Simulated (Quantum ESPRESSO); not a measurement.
# PbSe (Clausthalite) under uniaxial strain along [110]

How do the gap, the valleys and the masses of PbSe (Clausthalite) change under stress along [110]? The cell was relaxed beforehand at this level; its volume lies 4.6 % over that of the starting entry.

Program: Quantum ESPRESSO 7.5. Level of theory: DFT PBE, scalar-relativistic, plane waves, GBRV ultrasoft pseudopotentials. Results are calculated unless marked as measured.

This is a report of a sequence of runs, with most program output left out.

### 1. Starting point

It takes space group Fm-3m (No. 225, cubic). The conventional cell has a = 6.213 Å, b = 6.213 Å, c = 6.213 Å, α = 90.00°, β = 90.00°, γ = 90.00°. Nearest to Pb lie 6 Se at 3.11 Å. Nearest to Se lie 6 Pb at 3.11 Å. Farther neighbours and most contacts between anions are not listed.

Coordinates:

```cif
data_structure
_symmetry_space_group_name_H-M 'P 1'
_symmetry_Int_Tables_number 1
_cell_length_a 4.3931
_cell_length_b 4.3931
_cell_length_c 4.3931
_cell_angle_alpha 60.000
_cell_angle_beta 60.000
_cell_angle_gamma 60.000
_cell_volume 59.95
loop_
_atom_site_label
_atom_site_type_symbol
_atom_site_fract_x
_atom_site_fract_y
_atom_site_fract_z
_atom_site_occupancy
Pb1 Pb 0.00000 0.00000 0.00000 1
Se2 Se 0.50000 0.50000 0.50000 1
```

### 2. Ground state

The ground state of the cell from which the strained cells are made.

Input file scf.in:

```
 &control
    calculation='scf',
    prefix='x',
    outdir='./tmp',
    pseudo_dir='./pseudo',
    tprnfor=.true.,
    tstress=.true.,
 /
 &system
    ibrav=0,
    nat=2,
    ntyp=2,
    ecutwfc=40.0,
    ecutrho=240.0,
    occupations='smearing',
    smearing='gaussian',
    degauss=0.002,
 /
 &electrons
    conv_thr=1.0d-12,
    mixing_beta=0.7,
    electron_maxstep=100,
 /
ATOMIC_SPECIES
 Pb    207.2000  Pb.upf
 Se     78.9710  Se.upf
CELL_PARAMETERS angstrom
     0.000000000    3.106412419    3.106412419
     3.106412419    0.000000000    3.106412419
     3.106412419    3.106412419    0.000000000
ATOMIC_POSITIONS crystal
 Pb     0.000000000   0.000000000   0.000000000
 Se     0.500000000   0.500000000   0.500000000
K_POINTS automatic
 8 8 8 0 0 0
```

On the command line:

```bash
> OMP_NUM_THREADS=1 mpirun -n 4 pw.x -nk 4 -in scf.in > scf.out
```

Wall time 6.6 s (4 MPI ranks of Arm Neoverse V2, shared host); peak memory 0.08 GiB; 26 s of CPU time.

Numbers from this step:

* free energy: -2827.8436 eV
* energy per atom: -1413.9218 eV
* volume per atom: 29.98 Å³
* pressure: -0.004 GPa
* gap on the ground-state mesh: 0.4333 eV

At this level the gap is 0.43 eV on the k-mesh of the self-consistent run, which can miss the band edges.

### 3. Cell, strain +0 %

The unstrained member of the series.

scf.in, as its differences from that of step 2:

```diff
@@ -16,6 +16,6 @@
     smearing='gaussian',
-    degauss=0.002,
+    degauss=0.001,
  /
  &electrons
-    conv_thr=1.0d-12,
+    conv_thr=1.0d-10,
     mixing_beta=0.7,
```

Elapsed: 5.8 s, on 4 MPI ranks; peak memory 0.08 GiB; 23 s of CPU time.

The pressure is -0.01 GPa.

The run ends at a pressure of -0.01 GPa.

### 4. Band edges, strain +0 %

Central differences along 13 directions give the curvature at each extremum. Two step lengths are used, which the caption names.

Input file bands.in:

```
 &control
  verbosity = 'high'
    calculation='bands',
    prefix='x',
    outdir='./tmp',
    pseudo_dir='./pseudo',
 /
 &system
  nbnd = 18
    ibrav=0,
    nat=2,
    ntyp=2,
    ecutwfc=40.0,
    ecutrho=240.0,
    occupations='smearing',
    smearing='gaussian',
    degauss=0.001,
 /
 &electrons
  diago_full_acc = .true.
  diago_thr_init = 1.0d-9
    conv_thr=1.0d-10,
    mixing_beta=0.7,
    electron_maxstep=100,
 /
ATOMIC_SPECIES
 Pb    207.2000  Pb.upf
 Se     78.9710  Se.upf
CELL_PARAMETERS angstrom
     0.000000000    3.106412419    3.106412419
     3.106412419    0.000000000    3.106412419
     3.106412419    3.106412419    0.000000000
ATOMIC_POSITIONS crystal
 Pb     0.000000000   0.000000000   0.000000000
 Se     0.500000000   0.500000000   0.500000000
K_POINTS crystal
 106
   0.000000000  0.000000000 -0.500000000 1
   0.000000000  0.019776036 -0.480223964 1
   0.019776036  0.000000000 -0.480223964 1
   0.019776036  0.019776036 -0.500000000 1
   0.013983769  0.013983769 -0.472032462 1
  -0.013983769  0.013983769 -0.500000000 1
   0.013983769  0.027967538 -0.486016231 1
  -0.013983769  0.000000000 -0.486016231 1
      [... 98 more points cut here ...]
```

On the command line:

```bash
> OMP_NUM_THREADS=1 mpirun -n 4 pw.x -nk 4 -in bands.in > bands.out
```

Elapsed: 16 s, on 4 MPI ranks; peak memory 0.08 GiB.

Principal masses from central differences at 0.008 and 0.03 1/Å; none where several bands meet, where no mass tensor could be fitted or where the gap at the point is too small for a parabola; 0.04 and 0.08 1/Å away from Γ, extrapolated to zero step, since the plane-wave count jumps with k. Band extrema:

```
      band  point  k1  k2   k3  valleys in the zone  degeneracy  E - E_VBM (eV)  direct gap there (eV)  m1 (m_e)  m2 (m_e)  m3 (m_e)  DOS mass of one valley (m_e)  conductivity mass (m_e)  non-parabolicity (1/eV)
conduction      L   0   0  0.5                    4           1          0.4333                 0.4333     0.124     0.124     0.156                         0.134                    0.133                        -
   valence      L   0   0  0.5                    4           1               0                 0.4333     0.115     0.115     0.192                         0.136                    0.133                      1.3
```

The gap is 0.433 eV. Spin–orbit coupling, left out, would remix the top valence bands.

### 5. Cell, strain -0.5 %

The strain along the axis is imposed. The two axes across it are adjusted in a few runs until their stresses vanish, with the ions relaxed where symmetry leaves them free; the last run is shown.

The cell differs from the one that the last finished run ended in (c 4.393 → 4.371 Å, γ 60.0 → 60.2°; other edges change by under 0.2 %).

scf.in, as its differences from that of step 3:

```diff
@@ -27,5 +27,5 @@
 CELL_PARAMETERS angstrom
-     0.000000000    3.106412419    3.106412419
-     3.106412419    0.000000000    3.106412419
-     3.106412419    3.106412419    0.000000000
+    -0.011938852    3.102819209    3.106864410
+     3.102819209   -0.011938852    3.106864410
+     3.090880357    3.090880357    0.000000000
 ATOMIC_POSITIONS crystal
```

On the command line:

```bash
> OMP_NUM_THREADS=1 mpirun -n 4 pw.x -nk 4 -in scf.in > scf.out
```

Run time: 13 s. Hardware: 4 MPI ranks; peak memory 0.17 GiB.

With a free strain of +0.27 % and +0.01 %, built into this cell, the stress on the free axes is gone.

### 6. Band edges, strain -0.5 %

Input file bands.in:

```
 &control
  verbosity = 'high'
    calculation='bands',
    prefix='x',
    outdir='./tmp',
    pseudo_dir='./pseudo',
 /
 &system
  nbnd = 18
    ibrav=0,
    nat=2,
    ntyp=2,
    ecutwfc=40.0,
    ecutrho=240.0,
    occupations='smearing',
    smearing='gaussian',
    degauss=0.001,
 /
 &electrons
  diago_full_acc = .true.
  diago_thr_init = 1.0d-9
    conv_thr=1.0d-10,
    mixing_beta=0.7,
    electron_maxstep=100,
 /
ATOMIC_SPECIES
 Pb    207.2000  Pb.upf
 Se     78.9710  Se.upf
CELL_PARAMETERS angstrom
    -0.011938852    3.102819209    3.106864410
     3.102819209   -0.011938852    3.106864410
     3.090880357    3.090880357    0.000000000
ATOMIC_POSITIONS crystal
 Pb     0.000000000   0.000000000   0.000000000
 Se     0.500000000   0.500000000   0.500000000
K_POINTS crystal
 212
   0.000000000  0.500000000  0.000000000 1
  -0.000076005  0.519753161  0.019677155 1
   0.019753161  0.499923995  0.019677155 1
   0.019778913  0.519778913  0.000000000 1
   0.013913850  0.513913850  0.027827700 1
  -0.014021338  0.514021338  0.000000000 1
   0.013932060  0.527953397  0.013913850 1
  -0.014039547  0.499981790  0.013913850 1
      [... 204 more points cut here ...]
```

On the command line:

```bash
> OMP_NUM_THREADS=1 mpirun -n 4 pw.x -nk 4 -in bands.in > bands.out
```

Run time: 32 s. Hardware: 4 MPI ranks; peak memory 0.17 GiB.

Principal masses from central differences at 0.008 and 0.03 1/Å; none where several bands meet, where no mass tensor could be fitted or where the gap at the point is too small for a parabola; 0.04 and 0.08 1/Å away from Γ, extrapolated to zero step, since the plane-wave count jumps with k. Band extrema:

```
      band  point  k1   k2   k3  valleys in the zone  degeneracy  E - E_VBM (eV)  direct gap there (eV)  m1 (m_e)  m2 (m_e)  m3 (m_e)  DOS mass of one valley (m_e)  conductivity mass (m_e)  non-parabolicity (1/eV)
conduction      L   0  0.5    0                    2           1          0.4282                 0.4282     0.121     0.127     0.153                         0.133                    0.132                        -
conduction      L   0    0  0.5                    2           1           0.394                 0.4247     0.122     0.126     0.156                         0.134                    0.133                        -
   valence      L   0  0.5    0                    2           1               0                 0.4282     0.113     0.115     0.186                         0.134                    0.131                      1.3
   valence      L   0    0  0.5                    2           1         -0.0307                 0.4247     0.114     0.114     0.193                         0.136                    0.132                      1.3
```

The gap is 0.394 eV, -39 meV against the first member of the series.

### 7. Cell, strain +0.5 %

The cell differs from the one that the last finished run ended in (c 4.371 → 4.415 Å, α 60.1 → 59.9°, β 60.1 → 59.9°, γ 60.2 → 59.8°; other edges change by under 0.2 %).

scf.in, as its differences from that of step 5:

```diff
@@ -27,5 +27,5 @@
 CELL_PARAMETERS angstrom
-    -0.011938852    3.102819209    3.106864410
-     3.102819209   -0.011938852    3.106864410
-     3.090880357    3.090880357    0.000000000
+     0.011938852    3.110005629    3.105960428
+     3.110005629    0.011938852    3.105960428
+     3.121944481    3.121944481    0.000000000
 ATOMIC_POSITIONS crystal
```

On the command line:

```bash
> OMP_NUM_THREADS=1 mpirun -n 4 pw.x -nk 4 -in scf.in > scf.out
```

It took 13 s on 4 MPI ranks; peak memory 0.17 GiB; 51 s of CPU time.

With a free strain of -0.27 % and -0.01 %, built into this cell, the stress on the free axes is gone.

### 8. Band edges, strain +0.5 %

Input file bands.in:

```
 &control
  verbosity = 'high'
    calculation='bands',
    prefix='x',
    outdir='./tmp',
    pseudo_dir='./pseudo',
 /
 &system
  nbnd = 18
    ibrav=0,
    nat=2,
    ntyp=2,
    ecutwfc=40.0,
    ecutrho=240.0,
    occupations='smearing',
    smearing='gaussian',
    degauss=0.001,
 /
 &electrons
  diago_full_acc = .true.
  diago_thr_init = 1.0d-9
    conv_thr=1.0d-10,
    mixing_beta=0.7,
    electron_maxstep=100,
 /
ATOMIC_SPECIES
 Pb    207.2000  Pb.upf
 Se     78.9710  Se.upf
CELL_PARAMETERS angstrom
     0.011938852    3.110005629    3.105960428
     3.110005629    0.011938852    3.105960428
     3.121944481    3.121944481    0.000000000
ATOMIC_POSITIONS crystal
 Pb     0.000000000   0.000000000   0.000000000
 Se     0.500000000   0.500000000   0.500000000
K_POINTS crystal
 212
   0.000000000  0.500000000  0.000000000 1
   0.000076005  0.519798911  0.019874916 1
   0.019798911  0.500076005  0.019874916 1
   0.019773158  0.519773158  0.000000000 1
   0.014053688  0.514053688  0.028107376 1
  -0.013946200  0.513946200  0.000000000 1
   0.014035478  0.527981678  0.014053688 1
  -0.013927991  0.500018210  0.014053688 1
      [... 204 more points cut here ...]
```

On the command line:

```bash
> OMP_NUM_THREADS=1 mpirun -n 4 pw.x -nk 4 -in bands.in > bands.out
```

The job ended after 32 s (4 MPI ranks; peak memory 0.17 GiB).

Principal masses from central differences at 0.008 and 0.03 1/Å; none where several bands meet, where no mass tensor could be fitted or where the gap at the point is too small for a parabola; 0.04 and 0.08 1/Å away from Γ, extrapolated to zero step, since the plane-wave count jumps with k. Band extrema:

```
      band  point  k1   k2   k3  valleys in the zone  degeneracy  E - E_VBM (eV)  direct gap there (eV)  m1 (m_e)  m2 (m_e)  m3 (m_e)  DOS mass of one valley (m_e)  conductivity mass (m_e)  non-parabolicity (1/eV)
conduction      L   0  0.5    0                    2           1          0.4071                 0.4369     0.122     0.127      0.16                         0.135                    0.134                        -
conduction      L   0    0  0.5                    2           1          0.4414                 0.4414     0.122     0.127     0.156                         0.134                    0.133                        -
   valence      L   0  0.5    0                    2           1         -0.0298                 0.4369     0.114     0.117     0.198                         0.138                    0.134                      1.3
   valence      L   0    0  0.5                    2           1               0                 0.4414     0.115     0.116     0.191                         0.137                    0.133                      1.3
```

The gap is 0.407 eV, -26 meV against the first member of the series.

### 9. Cell, strain -1 %

The cell differs from the one that the last finished run ended in (c 4.415 → 4.349 Å, α 59.9 → 60.3°, β 59.9 → 60.3°, γ 59.8 → 60.4°; other edges change by under 0.2 %).

scf.in, as its differences from that of step 7:

```diff
@@ -27,5 +27,5 @@
 CELL_PARAMETERS angstrom
-     0.011938852    3.110005629    3.105960428
-     3.110005629    0.011938852    3.105960428
-     3.121944481    3.121944481    0.000000000
+    -0.024220026    3.099568320    3.107523909
+     3.099568320   -0.024220026    3.107523909
+     3.075348295    3.075348295    0.000000000
 ATOMIC_POSITIONS crystal
```

On the command line:

```bash
> OMP_NUM_THREADS=1 mpirun -n 4 pw.x -nk 4 -in scf.in > scf.out
```

The job ended after 13 s (4 MPI ranks; peak memory 0.17 GiB; 51 s of CPU time).

With a free strain of +0.56 % and +0.04 %, built into this cell, the stress on the free axes is gone.

### 10. Band edges, strain -1 %

Input file bands.in:

```
 &control
  verbosity = 'high'
    calculation='bands',
    prefix='x',
    outdir='./tmp',
    pseudo_dir='./pseudo',
 /
 &system
  nbnd = 18
    ibrav=0,
    nat=2,
    ntyp=2,
    ecutwfc=40.0,
    ecutrho=240.0,
    occupations='smearing',
    smearing='gaussian',
    degauss=0.001,
 /
 &electrons
  diago_full_acc = .true.
  diago_thr_init = 1.0d-9
    conv_thr=1.0d-10,
    mixing_beta=0.7,
    electron_maxstep=100,
 /
ATOMIC_SPECIES
 Pb    207.2000  Pb.upf
 Se     78.9710  Se.upf
CELL_PARAMETERS angstrom
    -0.024220026    3.099568320    3.107523909
     3.099568320   -0.024220026    3.107523909
     3.075348295    3.075348295    0.000000000
ATOMIC_POSITIONS crystal
 Pb     0.000000000   0.000000000   0.000000000
 Se     0.500000000   0.500000000   0.500000000
K_POINTS crystal
 212
   0.000000000  0.500000000  0.000000000 1
  -0.000154189  0.519732465  0.019578275 1
   0.019732465  0.499845811  0.019578275 1
   0.019783112  0.519783112  0.000000000 1
   0.013843931  0.513843931  0.027687862 1
  -0.014061988  0.514061988  0.000000000 1
   0.013879744  0.527941732  0.013843931 1
  -0.014097801  0.499964187  0.013843931 1
      [... 204 more points cut here ...]
```

On the command line:

```bash
> OMP_NUM_THREADS=1 mpirun -n 4 pw.x -nk 4 -in bands.in > bands.out
```

It took 33 s on 4 MPI ranks; peak memory 0.17 GiB.

Principal masses from central differences at 0.008 and 0.03 1/Å; none where several bands meet, where no mass tensor could be fitted or where the gap at the point is too small for a parabola; 0.04 and 0.08 1/Å away from Γ, extrapolated to zero step, since the plane-wave count jumps with k. Band extrema:

```
      band  point  k1   k2   k3  valleys in the zone  degeneracy  E - E_VBM (eV)  direct gap there (eV)  m1 (m_e)  m2 (m_e)  m3 (m_e)  DOS mass of one valley (m_e)  conductivity mass (m_e)  non-parabolicity (1/eV)
conduction      L   0  0.5    0                    2           1          0.4224                 0.4224     0.118      0.13     0.151                         0.132                    0.131                      1.1
conduction      L   0    0  0.5                    2           1          0.3532                 0.4163      0.12     0.127     0.157                         0.134                    0.133                      1.1
   valence      L   0  0.5    0                    2           1               0                 0.4224     0.112     0.116      0.18                         0.133                     0.13                      1.3
   valence      L   0    0  0.5                    2           1         -0.0631                 0.4163     0.113     0.114     0.193                         0.136                    0.132                      1.3
```

The gap is 0.353 eV, -80 meV against the first member of the series.

### 11. Cell, strain +1 %

The cell differs from the one that the last finished run ended in (c 4.349 → 4.437 Å, α 60.3 → 59.7°, β 60.3 → 59.7°, γ 60.4 → 59.6°; other edges change by under 0.2 %).

scf.in, as its differences from that of step 9:

```diff
@@ -27,5 +27,5 @@
 CELL_PARAMETERS angstrom
-    -0.024220026    3.099568320    3.107523909
-     3.099568320   -0.024220026    3.107523909
-     3.075348295    3.075348295    0.000000000
+     0.024124056    3.113352488    3.104871042
+     3.113352488    0.024124056    3.104871042
+     3.137476543    3.137476543    0.000000000
 ATOMIC_POSITIONS crystal
```

On the command line:

```bash
> OMP_NUM_THREADS=1 mpirun -n 4 pw.x -nk 4 -in scf.in > scf.out
```

The job ended after 13 s (4 MPI ranks; peak memory 0.17 GiB; 51 s of CPU time).

With a free strain of -0.55 % and -0.05 %, built into this cell, the stress on the free axes is gone.

### 12. Band edges, strain +1 %

Input file bands.in:

```
 &control
  verbosity = 'high'
    calculation='bands',
    prefix='x',
    outdir='./tmp',
    pseudo_dir='./pseudo',
 /
 &system
  nbnd = 18
    ibrav=0,
    nat=2,
    ntyp=2,
    ecutwfc=40.0,
    ecutrho=240.0,
    occupations='smearing',
    smearing='gaussian',
    degauss=0.001,
 /
 &electrons
  diago_full_acc = .true.
  diago_thr_init = 1.0d-9
    conv_thr=1.0d-10,
    mixing_beta=0.7,
    electron_maxstep=100,
 /
ATOMIC_SPECIES
 Pb    207.2000  Pb.upf
 Se     78.9710  Se.upf
CELL_PARAMETERS angstrom
     0.024124056    3.113352488    3.104871042
     3.113352488    0.024124056    3.104871042
     3.137476543    3.137476543    0.000000000
ATOMIC_POSITIONS crystal
 Pb     0.000000000   0.000000000   0.000000000
 Se     0.500000000   0.500000000   0.500000000
K_POINTS crystal
 212
   0.000000000  0.500000000  0.000000000 1
   0.000153579  0.519820218  0.019973796 1
   0.019820218  0.500153579  0.019973796 1
   0.019766223  0.519766223  0.000000000 1
   0.014123607  0.514123607  0.028247213 1
  -0.013906414  0.513906414  0.000000000 1
   0.014085427  0.527991841  0.014123607 1
  -0.013868234  0.500038180  0.014123607 1
      [... 204 more points cut here ...]
```

On the command line:

```bash
> OMP_NUM_THREADS=1 mpirun -n 4 pw.x -nk 4 -in bands.in > bands.out
```

Run time: 33 s. Hardware: 4 MPI ranks; peak memory 0.17 GiB; 2.2 min of CPU time.

Principal masses from central differences at 0.008 and 0.03 1/Å; none where several bands meet, where no mass tensor could be fitted or where the gap at the point is too small for a parabola; 0.04 and 0.08 1/Å away from Γ, extrapolated to zero step, since the plane-wave count jumps with k. Band extrema:

```
      band  point  k1   k2   k3  valleys in the zone  degeneracy  E - E_VBM (eV)  direct gap there (eV)  m1 (m_e)  m2 (m_e)  m3 (m_e)  DOS mass of one valley (m_e)  conductivity mass (m_e)  non-parabolicity (1/eV)
conduction      L   0  0.5    0                    2           1          0.3784                 0.4377     0.119     0.129     0.164                         0.136                    0.135                        1
conduction      L   0    0  0.5                    2           1          0.4479                 0.4479      0.12     0.129     0.157                         0.134                    0.133                        1
   valence      L   0  0.5    0                    2           1         -0.0592                 0.4377     0.114     0.119     0.204                          0.14                    0.136                      1.3
   valence      L   0    0  0.5                    2           1               0                 0.4479     0.116     0.118      0.19                         0.137                    0.134                      1.3
```

The gap is 0.378 eV, -55 meV against the first member of the series.

### 13. Cell, strain -1.5 %

The cell differs from the one that the last finished run ended in (a 4.397 → 4.388 Å, b 4.397 → 4.388 Å, c 4.437 → 4.327 Å, α 59.7 → 60.5°, β 59.7 → 60.5°, γ 59.6 → 60.7°).

scf.in, as its differences from that of step 11:

```diff
@@ -27,5 +27,5 @@
 CELL_PARAMETERS angstrom
-     0.024124056    3.113352488    3.104871042
-     3.113352488    0.024124056    3.104871042
-     3.137476543    3.137476543    0.000000000
+    -0.036799152    3.096615385    3.108246760
+     3.096615385   -0.036799152    3.108246760
+     3.059816233    3.059816233    0.000000000
 ATOMIC_POSITIONS crystal
```

On the command line:

```bash
> OMP_NUM_THREADS=1 mpirun -n 4 pw.x -nk 4 -in scf.in > scf.out
```

Wall time 13 s (4 MPI ranks); peak memory 0.17 GiB; 51 s of CPU time.

With a free strain of +0.87 % and +0.06 %, built into this cell, the stress on the free axes is gone.

(Part 1 of 2 ends here.)

[Launcher and loader lines and one remark on files are left out of these logs.]

[Logs are printed without paths, hosts, clocks, repeated set-up lines and the standing remarks that a program may print on its own settings, such as how far it seeks lower states.]

[Hosts, paths, dates, database ids (printed as entryN), source tags and the programs' standing remarks are cut or masked in the printed files.]
